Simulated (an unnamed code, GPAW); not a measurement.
# Optical response of a layer of SrGe2N2 (model structure)

Wanted: the polarisability per area and the absorbance of a SrGe2N2 (model structure) sheet. The cell was made here by substitution or stacking, whether or not such a phase is known. The cell is first relaxed with the unnamed code.

Program: GPAW 26.7.0. Level of theory: DFT, revPBE, plane-wave PAW (GPAW data sets), scalar-relativistic, RPA, optical limit. Results are calculated unless marked as measured.

**1. Starting point**

The cell holds 5 atoms: 1 Sr, 2 Ge and 2 N. Cell: a = 3.316 Å, b = 3.316 Å, c = 34.551 Å, α = 90.0°, β = 90.0°, γ = 120.0°. All Pb replaced by Ge in a single layer of SrPb2N2. Vacuum lies along c. The height across the vacuum is the one that the program set for its solve, not the one typed.

**2. Relaxation**

The structure was built or cut out here, so it is relaxed before any spectrum is computed.

This step: DFT, revPBE, plane-wave PAW, default files, scalar-relativistic, relaxation (unnamed code).

The input, input.yaml:

```yaml
crystal:
  lattice:
    - [3.31588164, 0.0, 0.0]
    - [-1.65794083, 2.87163774, 0.0]
    - [0.0, 0.0, 21.80736046]
  atoms:
    - { symbol: Sr, position: [0.66666667, 0.33333333, 0.5] }
    - { symbol: Ge, position: [0.0, 0.0, 0.37675559] }
    - { symbol: Ge, position: [0.33333333, 0.66666667, 0.62324441] }
    - { symbol: "N", position: [0.0, 0.0, 0.5693764] }
    - { symbol: "N", position: [0.33333333, 0.66666667, 0.4306236] }
  periodic: [true, true, false]
kpoints:
  mp_grid: { grid: [8, 8, 1] }
scf:
  occupations: { method: fermi_dirac, width: 0.05 }
hamiltonian:
  xc: revpbe
output:
  forces: true
  stress: true
  write_density: true
  write_potential: true
  elf: true
  volumetric_format: npy
relax:
  f_tol: 0.02
  max_steps: 50
  cell: {}
```

Command:

```console
$ dft run input.yaml --threads 1 --pin off --max-ram 4096MiB --backend cpu --events-out ev --progress --plain --runs-dir out
```

Numbers of over 12 decimals in the logs are rounded to 6 here.

The log of the run:

```text
Warning: crystal.periodic: the lattice vector that does not repeat stood 0.000° off the slab's normal, 21.807 Å along it as the deck builds it. The run solves the slab on a vector along the normal, 34.551 Å long, with every atom where it was (on the deck's vector they left 16.43 Å outside them, and the widest stretch free of ions among them is 1.51 Å). A fractional position that the run reports is one of the run's ce [...]
crystal.periodic: the lattice vector that does not repeat stood 0.000° off the slab's normal, 21.807 Å along it as the deck builds it. The run solves the slab on a vector along the normal, 34.551 Å long, with every atom where it was (on the deck's vector they left 16.43 Å outside them, and the widest stretch free of ions among them is 1.51 Å). A fractional position that the run reports is one of the run's cell, which [...]
Engine: dft, aarch64-unknown-linux-gnu
Pseudopotentials: kind: paw
Pseudopotential: Sr, paw, valence charge 10, recommended cutoff 420 eV (normal), Sr.paw
Pseudopotential: Ge, paw, valence charge 14, recommended cutoff 420 eV (normal), Ge.paw
Pseudopotential: N, paw, valence charge 5, recommended cutoff 420 eV (normal), N.paw
Functional definition: revPBE
  parameter kappa = 1.245
  parameter beta = 0.066725
  exchange = pbe_x(kappa = kappa, mu = beta*pi^2/3)
  correlation = pbe_c(beta = beta)
Crystal: 5 atoms, lattice volume = 328.991 Å³
Basis set: ecut = 420 eV, 6559 PW (Γ), exchange–correlation on 48×48×480 points (8 copies of the dense FFT grid, shifted against one another)
Bands: 29, of which v1, the nominal top of the filled ones, is band 24 counted from 1 (23 counted from 0)
Symmetry: 12 space group operations
Space group: P-3m1 (ITA 164), of the structure as read, at distance tolerance 6.9e-5 Å
k-points: 10 of 64
Non-local potential: Sr, projectors of the file, l = 0: 3, l = 1: 2, l = 2: 2
Non-local potential: Ge, projectors of the file, l = 0: 2, l = 1: 2, l = 2: 3, l = 3: 1
Non-local potential: N, projectors of the file, l = 0: 2, l = 1: 2, l = 2: 1
PAW form: soft (Blöchl's): semilocal exchange-correlation on the pseudo side does not see the compensation charge
PAW frozen core: Sr, regenerated for the run's functional, and the local potential with it (the file was generated under x = pbe(κ = 0.804, μ = 0.219515), c = pbe(β = 0.066725))
PAW frozen core: Ge, regenerated for the run's functional, and the local potential with it (the file was generated under x = pbe(κ = 0.804, μ = 0.219515), c = pbe(β = 0.066725))
PAW frozen core: N, regenerated for the run's functional, and the local potential with it (the file was generated under x = pbe(κ = 0.804, μ = 0.219515), c = pbe(β = 0.066725))
PAW one-centre angular grid: Sr, 110 points (default); XC on 64 Gauss nodes
PAW one-centre angular grid: Ge, 590 points (default); XC on 64 Gauss nodes
PAW one-centre angular grid: N, 110 points (default); XC on 64 Gauss nodes
Initial density: superposition of atomic densities (neutral atoms: chi_scale 0, normalization atom), corrected by the library's trained network
Initial wavefunctions: pseudopotential atomic-orbital guess
Functional: x = revpbe(κ = 1.245, μ = 0.219515), c = pbe(β = 0.066725)
SCF iter   1: F=—  HF=-12917.219068 eV  |F-HF|=—  |Δ(HF+E_count)|=         —  Δρ=2.56e-3  dr2=2.33e-2  ethr=1.77e-3  ⟨swp⟩=15.2  Hψ=2233  notcnv=0
preconditioner: auto → Resta (q_TF=auto, 1.980 Å⁻¹)  ε∞=1.6  [insulator: Δε(μ)=1.963 eV  Ē_g=18.542 eV  σ=0.050 eV  W_gap=1.00  n_scr=20 (ndim 8)  ℏωp=13.9 eV  f_vac=0.728  D(μ)=0.00/eV (n_scr^D=0)  ε∞_Penn≈1.6  vacuum switching on, ρ_ref=2.5e-2 e/Å³]
SCF iter   2: F=—  HF=-12917.216530 eV  |F-HF|=—  |Δ(HF+E_count)|=   2.54e-3  Δρ=1.58e-3  dr2=1.59e-2  ethr=4.84e-5  ⟨swp⟩=4.1  Hψ=884  notcnv=0  defer=7
SCF iter   3: F=—  HF=-12917.215630 eV  |F-HF|=—  |Δ(HF+E_count)|=   9.00e-4  Δρ=1.07e-3  dr2=8.46e-3  ethr=3.31e-5  ⟨swp⟩=2.9  Hψ=415  notcnv=0  defer=7
SCF iter   4: F=—  HF=-12917.214733 eV  |F-HF|=—  |Δ(HF+E_count)|=   8.97e-4  Δρ=4.59e-4  dr2=7.54e-4  ethr=1.76e-5  ⟨swp⟩=2.7  Hψ=394  notcnv=0  defer=7
SCF iter   5: F=—  HF=-12917.214738 eV  |F-HF|=—  |Δ(HF+E_count)|=   5.68e-6  Δρ=1.22e-4  dr2=6.12e-5  ethr=1.57e-6  ⟨swp⟩=3.0  Hψ=531  notcnv=0  defer=7
SCF iter   6: F=—  HF=-12917.214737 eV  |F-HF|=—  |Δ(HF+E_count)|=   1.10e-6  Δρ=3.27e-5  dr2=1.84e-6  ethr=1.28e-7  ⟨swp⟩=3.1  Hψ=594  notcnv=0  defer=7
SCF iter   7: F=—  HF=-12917.214740 eV  |F-HF|=—  |Δ(HF+E_count)|=   3.10e-6  Δρ=9.76e-6  dr2=2.59e-7  ethr=3.83e-9  ⟨swp⟩=3.4  Hψ=712  notcnv=0  defer=7
SCF iter   8: F=-12917.214740 eV  HF=-12917.214740 eV  |F-HF|=1.72e-8  |Δ(HF+E_count)|=   1.41e-7  Δρ=3.68e-6  dr2=3.61e-8  ethr=2.08e-10  ⟨swp⟩=16.7  Hψ=3147  notcnv=0
SCF 1 converged in 8 iterations: F = -12917.214740 eV  dr2 = 3.61e-8
  greatest PAW one-centre occupation: 0.998 electrons in one spin orbital (limit 2), on the Ge atom at site 2 (counted from 0), in its partial waves of l = 2
relax step   1: F+E_penalty+E_count = -12917.21474034 eV  Δ(F+E_penalty+E_count) = +0.000e0 eV  max|allowed force component| = 2.088e0 eV/Å  Δτ_max = 0.0000 Å  P = +3.556 N/m  Ω = 328.991 Å³  fix = [c, alpha, beta]  reactions: c +0.000 N/m  (8 SCF iters, dr2 threshold 1.00e-7 eV, accepted)
Crystal: 5 atoms, lattice volume = 334.493 Å³
Basis set: ecut = 420 eV, 6631 PW (Γ), exchange–correlation on 48×48×480 points (8 copies of the dense FFT grid, shifted against one another)
Initial density: handed on by an earlier stage of this run
Initial wavefunctions: those handed on with the density
iter 1 solved again at ethr=2.24e-3 eV; its pass at ethr=3.10e-3 eV (dr2=1.07e0 eV) is discarded
SCF iter   1: F=—  HF=-12917.854894 eV  |F-HF|=—  |Δ(HF+E_count)|=         —  Δρ=1.02e-2  dr2=1.08e0  ethr=2.24e-3  ⟨swp⟩=1.8  Hψ=2033  notcnv=0
preconditioner: auto → Resta (q_TF=auto, 1.974 Å⁻¹)  ε∞=1.6  [insulator: Δε(μ)=1.571 eV  Ē_g=18.537 eV  σ=0.050 eV  W_gap=1.00  n_scr=20 (ndim 8)  ℏωp=13.8 eV  f_vac=0.723  D(μ)=0.00/eV (n_scr^D=0)  ε∞_Penn≈1.6  vacuum switching on, ρ_ref=2.5e-2 e/Å³]
SCF iter   2: F=—  HF=-12917.715670 eV  |F-HF|=—  |Δ(HF+E_count)|=   1.39e-1  Δρ=4.32e-3  dr2=5.88e-1  ethr=2.24e-3  ⟨swp⟩=5.8  Hψ=815  notcnv=0  defer=6
SCF iter   3: F=—  HF=-12917.628070 eV  |F-HF|=—  |Δ(HF+E_count)|=   8.76e-2  Δρ=3.75e-3  dr2=5.57e-2  ethr=1.22e-3  ⟨swp⟩=4.4  Hψ=560  notcnv=0  defer=7
SCF iter   4: F=—  HF=-12917.619374 eV  |F-HF|=—  |Δ(HF+E_count)|=   8.70e-3  Δρ=1.78e-3  dr2=5.38e-3  ethr=1.16e-4  ⟨swp⟩=3.7  Hψ=575  notcnv=0  defer=7
[...]
SCF iter   4: F=—  HF=-12917.586381 eV  |F-HF|=—  |Δ(HF+E_count)|=   2.88e-3  Δρ=1.38e-3  dr2=5.79e-3  ethr=6.60e-5  ⟨swp⟩=2.5  Hψ=506  notcnv=0  defer=7
SCF iter   5: F=—  HF=-12917.586116 eV  |F-HF|=—  |Δ(HF+E_count)|=   2.64e-4  Δρ=5.07e-4  dr2=4.48e-4  ethr=1.21e-5  ⟨swp⟩=2.9  Hψ=456  notcnv=0  defer=7
SCF iter   6: F=—  HF=-12917.586151 eV  |F-HF|=—  |Δ(HF+E_count)|=   3.48e-5  Δρ=8.52e-5  dr2=1.73e-5  ethr=9.33e-7  ⟨swp⟩=2.8  Hψ=563  notcnv=0  defer=7
SCF iter   7: F=—  HF=-12917.586144 eV  |F-HF|=—  |Δ(HF+E_count)|=   7.12e-6  Δρ=2.34e-5  dr2=1.88e-6  ethr=3.60e-8  ⟨swp⟩=3.3  Hψ=653  notcnv=0  defer=7
SCF iter   8: F=-12917.586144 eV  HF=-12917.586144 eV  |F-HF|=1.14e-7  |Δ(HF+E_count)|=   1.46e-8  Δρ=7.05e-6  dr2=9.78e-8  ethr=1.04e-9  ⟨swp⟩=18.3  Hψ=3414  notcnv=0
SCF 3 converged in 8 iterations: F = -12917.586144 eV  dr2 = 9.78e-8
relax step   3: F+E_penalty+E_count = -12917.58614424 eV  Δ(F+E_penalty+E_count) = +3.368e-2 eV  max|allowed force component| = 7.830e-1 eV/Å  Δτ_max = 0.1493 Å  P = +0.604 N/m  Ω = 322.877 Å³  energy of the carried Pulay correction = +1.892e-3 eV  fix = [c, alpha, beta]  (8 SCF iters, dr2 threshold 5.00e-7 eV, rejected (line search))
[...]
relax step   4: F+E_penalty+E_count = -12917.64367657 eV  Δ(F+E_penalty+E_count) = -2.385e-2 eV  max|allowed force component| = 2.675e-3 eV/Å  Δτ_max = 0.0581 Å  P = -0.074 N/m  Ω = 328.921 Å³  energy of the carried Pulay correction = +2.129e-5 eV  fix = [c, alpha, beta]  reactions: c -0.000 N/m  (11 SCF iters, accepted)
[...]
relax step   5: F+E_penalty+E_count = -12917.64383196 eV  Δ(F+E_penalty+E_count) = -1.554e-4 eV  max|allowed force component| = 4.206e-3 eV/Å  Δτ_max = 0.0013 Å  P = +0.019 N/m  Ω = 328.501 Å³  energy of the carried Pulay correction = +1.502e-4 eV  fix = [c, alpha, beta]  reactions: c +0.000 N/m  (6 SCF iters, dr2 threshold 5.77e-9 eV, accepted)
Initial wavefunctions: pseudopotential atomic-orbital guess (no wavefunctions were taken with the density)
iter 1 solved again at ethr=4.23e-6 eV; its pass at ethr=3.10e-3 eV (dr2=2.03e-3 eV) is discarded
SCF iter   1: F=—  HF=-12917.643735 eV  |F-HF|=—  |Δ(HF+E_count)|=         —  Δρ=9.63e-6  dr2=2.47e-7  ethr=4.23e-6  ⟨swp⟩=5.0  Hψ=3335  notcnv=0
eigensolver tolerance schedule: the retry pair's looser diagonalisation over-reported the residual by 8217.04 of it (diagonalisation noise at an unbounded share of the residual, at the tolerance the schedule requests for it); recorded, not acted on — ethr = c·dr2/N_el stays at c = 1.0e-1
preconditioner: auto → Resta (q_TF=auto, 1.980 Å⁻¹)  ε∞=1.6  [insulator: Δε(μ)=1.628 eV  Ē_g=18.537 eV  σ=0.050 eV  W_gap=1.00  n_scr=20 (ndim 8)  ℏωp=13.9 eV  f_vac=0.719  D(μ)=0.00/eV (n_scr^D=0)  ε∞_Penn≈1.6  vacuum switching on, ρ_ref=2.5e-2 e/Å³]
SCF iter   2: F=—  HF=-12917.643695 eV  |F-HF|=—  |Δ(HF+E_count)|=   3.98e-5  Δρ=1.01e-5  dr2=4.59e-7  ethr=5.15e-10  ⟨swp⟩=6.9  Hψ=1323  notcnv=0
SCF iter   3: F=—  HF=-12917.643695 eV  |F-HF|=—  |Δ(HF+E_count)|=   9.50e-8  Δρ=4.41e-6  dr2=6.29e-8  ethr=5.15e-10  ⟨swp⟩=2.3  Hψ=373  notcnv=0
SCF iter   4: F=—  HF=-12917.643695 eV  |F-HF|=—  |Δ(HF+E_count)|=   8.90e-9  Δρ=2.48e-6  dr2=1.54e-8  ethr=1.31e-10  ⟨swp⟩=2.7  Hψ=545  notcnv=0
SCF iter   5: F=—  HF=-12917.643695 eV  |F-HF|=—  |Δ(HF+E_count)|=   1.45e-9  Δρ=7.98e-7  dr2=9.74e-9  ethr=3.21e-11  ⟨swp⟩=3.0  Hψ=494  notcnv=0
SCF iter   6: F=—  HF=-12917.643695 eV  |F-HF|=—  |Δ(HF+E_count)|=   1.49e-9  Δρ=4.93e-7  dr2=7.50e-10  ethr=2.03e-11  ⟨swp⟩=2.6  Hψ=453  notcnv=0
SCF iter   7: F=-12917.643695 eV  HF=-12917.643695 eV  |F-HF|=7.28e-11  |Δ(HF+E_count)|=  6.00e-11  Δρ=8.75e-8  dr2=1.43e-11  ethr=1.00e-12  ⟨swp⟩=12.9  Hψ=2913  notcnv=0
SCF 6 converged in 7 iterations: F = -12917.643695 eV  dr2 = 1.43e-11
relax step   6: F+E_penalty+E_count = -12917.64369476 eV  Δ(F+E_penalty+E_count) = +1.372e-4 eV  max|allowed force component| = 4.224e-3 eV/Å  Δτ_max = 0.0000 Å  P = +0.021 N/m  Ω = 328.501 Å³  fix = [c, alpha, beta]  reactions: c +0.000 N/m  stress off target by 2.12e-2 N/m on what of the cell is left free  SCF on the basis re-selected at this cell (its energy is not comparable with the rows above)  (7 SCF iters)
basis re-selected at this cell: Δ(F+E_penalty+E_count) = +1.372e-4 eV, ΔP = +0.002 N/m vs the last step (what re-selecting the basis moved, of the pressure what is left beyond the Pulay correction that the steps carried, after the strain that the cell walked since its last selection, with what the two solves' SCF thresholds leave and, on support functions, any second-order correction that the steps lacked; it is no m [...]
WARN: The output density's exchange-correlation potential varies sharply where the density is thin. Do not read a vacuum level from v_tot or v_xc, or from such a field of the output density. On a cell that repeats whose density bears no net charge and no dipole along the vacuum's axis use v_es (v_loc + v_h of the components); under efield.dipole_correction with no amplitude use v_es + v_field, which holds any externa [...]
SCF converged after 7 iterations
Free energy (F): -12917.643695 eV
Harris-Foulkes:  -12917.643695 eV  (|F-HF|=7.28e-11)
Internal energy: -12917.643695 eV  (E = F + TS)
E sigma→0 (E₀):  -12917.643695 eV
Fermi energy:    -4.653376 eV
--- Per-component energies (eV) ---
  E_band       = -1007.913932
  E_kinetic    = 722.946235
  E_local      = -135562.355008  (includes V_loc(G=0)·N_el)
  E_nonlocal   = 1121.081673
  E_hartree    = 66919.271057
  E_xc         = -445.353341
  E_vxc        = -443.461134  (∫ρ·V_xc dr)
  E_paw        = -6993.526255  (= ΣΔE_a)
  E_vpaw       = -684.668475  (= ΣTr[D̂ρ^β])
  E_aug_tail   = 0.000827  (compensation charges beyond the density's cutoff)
  E_ewald      = 61320.627899
  E_core_change = -0.336782  (= ΣΔE_core)
  E_smearing   = -0.000000  (= −TS)
  E_closure    = -0.000000  (closes the sum)
  Σ components = -12917.643695   (vs F -12917.643695, Δ=0.00e0)
--- Forces (eV/Å), atoms counted from 1 ---
  atom   1  Sr    -0.00000000     0.00000000     0.00000000
  atom   2  Ge    -0.00000000     0.00000000    -0.00422373
  atom   3  Ge     0.00000000    -0.00000000     0.00422373
  atom   4  N      0.00000000    -0.00000000    -0.00416124
  atom   5  N     -0.00000000     0.00000000     0.00416124
  max |Σ_I F_I| component: 1.85e-17 eV/Å
--- 2D stress c σ (N/m, compression-positive) ---
        0.021203       0.000000      -0.000000
       -0.000000       0.021203      -0.000000
       -0.000000      -0.000000       0.000000
  P = ½ c Tr σ = 0.0212 N/m
--- Band table (eV; the first three rows and the last of 10) ---
  k-point 0: bands = [... 20 lower, -6.8499, -6.5353, -6.5353, -5.4473, -3.5936, -3.2452, -2.0856, -0.3075, ... 1 higher]
  k-point 1: bands = [... 20 lower, -7.0314, -6.7427, -6.3006, -5.6128, -2.8734, -2.6794, -1.8604, -0.7546, ... 1 higher]
  k-point 2: bands = [... 20 lower, -7.4137, -7.1242, -6.1813, -5.6554, -2.7719, -2.2764, -1.7072, -0.9225, ... 1 higher]
  k-point 9: bands = [... 20 lower, -8.3300, -7.8376, -6.1429, -6.1228, -2.4645, -2.4148, -1.5232, -0.7368, ... 1 higher]
  the weakly bound empty levels are not read free of the cell's end (no_gap_told)
--- Relaxed structure (5 steps of the walk, 4 accepted, 1 SCFs on fresh bases) ---
  F+E_penalty+E_count = -12917.64369476 eV   max|allowed force component| = 4.224e-3 eV/Å   (the final SCF, on the basis selected at the relaxed cell)
  cell:  # Å, volume = 328.5013 Å³
    - [3.313415, 5.769207147652801e-9, 0]
    - [-1.656707, 2.869501, 0]
    - [0, 0, 34.550541]
  atoms:
    - { symbol: Sr, position: [0.666667, 0.333333, 0.315586] }
    - { symbol: Ge, position: [-8.382965923077884e-18, -2.2333204399096055e-17, 0.233389] }
    - { symbol: Ge, position: [0.333333, 0.666667, 0.397783] }
    - { symbol: N, position: [-5.862052013694861e-18, -2.4854118293273988e-17, 0.366290] }
    - { symbol: N, position: [0.333333, 0.666667, 0.264883] }
```

It took 38 s on 1 thread of Arm Neoverse V2, shared host; peak memory 0.54 GiB.

With the open boundary the program solves in a cell lengthened to 34.6 Å along the normal; volumes below are of that cell.

Step by step:

| step | energy less that of the first step (eV) | largest force component (eV/Å) | volume (Å³) |
| --- | --- | --- | --- |
| 1 | 0.0000 | 2.0884 | 328.99 |
| 2 | -0.4051 | 0.2829 | 334.49 |
| 3 | -0.3714 | 0.7830 | 322.88 |
| 4 | -0.4289 | 0.0027 | 328.92 |
| 5 | -0.4291 | 0.0042 | 328.50 |
| 6* | -0.4290 | 0.0042 | 328.50 |

Relaxation steps marked * repeat the geometry before them on a plane-wave basis chosen anew for their cell, so energy and pressure can jump there. Relaxation step 3 was tried and not accepted.

Forces are held to the 12 operations that the run works with; a distortion that breaks them can't arise in this run.

| cell as run | before | after | change |
| --- | --- | --- | --- |
| a (Å) | 3.316 | 3.313 | -0.1 % |
| b (Å) | 3.316 | 3.313 | -0.1 % |

The atoms that moved most (Å, along periodic axes as changes of fractional coordinates times the final cell, across vacuum about the mean position):

| atom | dx | dy | dz | length |
| --- | --- | --- | --- | --- |
| N4 | 0.000 | 0.000 | 0.239 | 0.239 |
| N5 | 0.000 | 0.000 | -0.239 | 0.239 |
| Ge2 | 0.000 | 0.000 | -0.152 | 0.152 |
| Ge3 | 0.000 | 0.000 | 0.152 | 0.152 |

Final coordinates:

```
Sr Ge N
1.0
     3.31341    0.00000    0.00000
    -1.65671    2.86950    0.00000
     0.00000    0.00000   34.55054
Sr Ge N
1 2 2
Direct
  0.66667 0.33333 0.31559
  0.00000 0.00000 0.23339
  0.33333 0.66667 0.39778
  0.00000 0.00000 0.36629
  0.33333 0.66667 0.26488
```

The relaxation ends with a largest force component of 0.0042 eV/Å.

[end of part 1 of 2]

[Machine, clock and banner lines and Python warnings are left out of the logs.]

[Logs are printed without paths, hosts, clocks, repeated set-up lines and the standing remarks that a program may print on its own settings, such as how far it seeks lower states.]

[Hosts, paths, dates, database ids (printed as entryN), source tags and the programs' standing remarks are cut or masked in the printed files.]
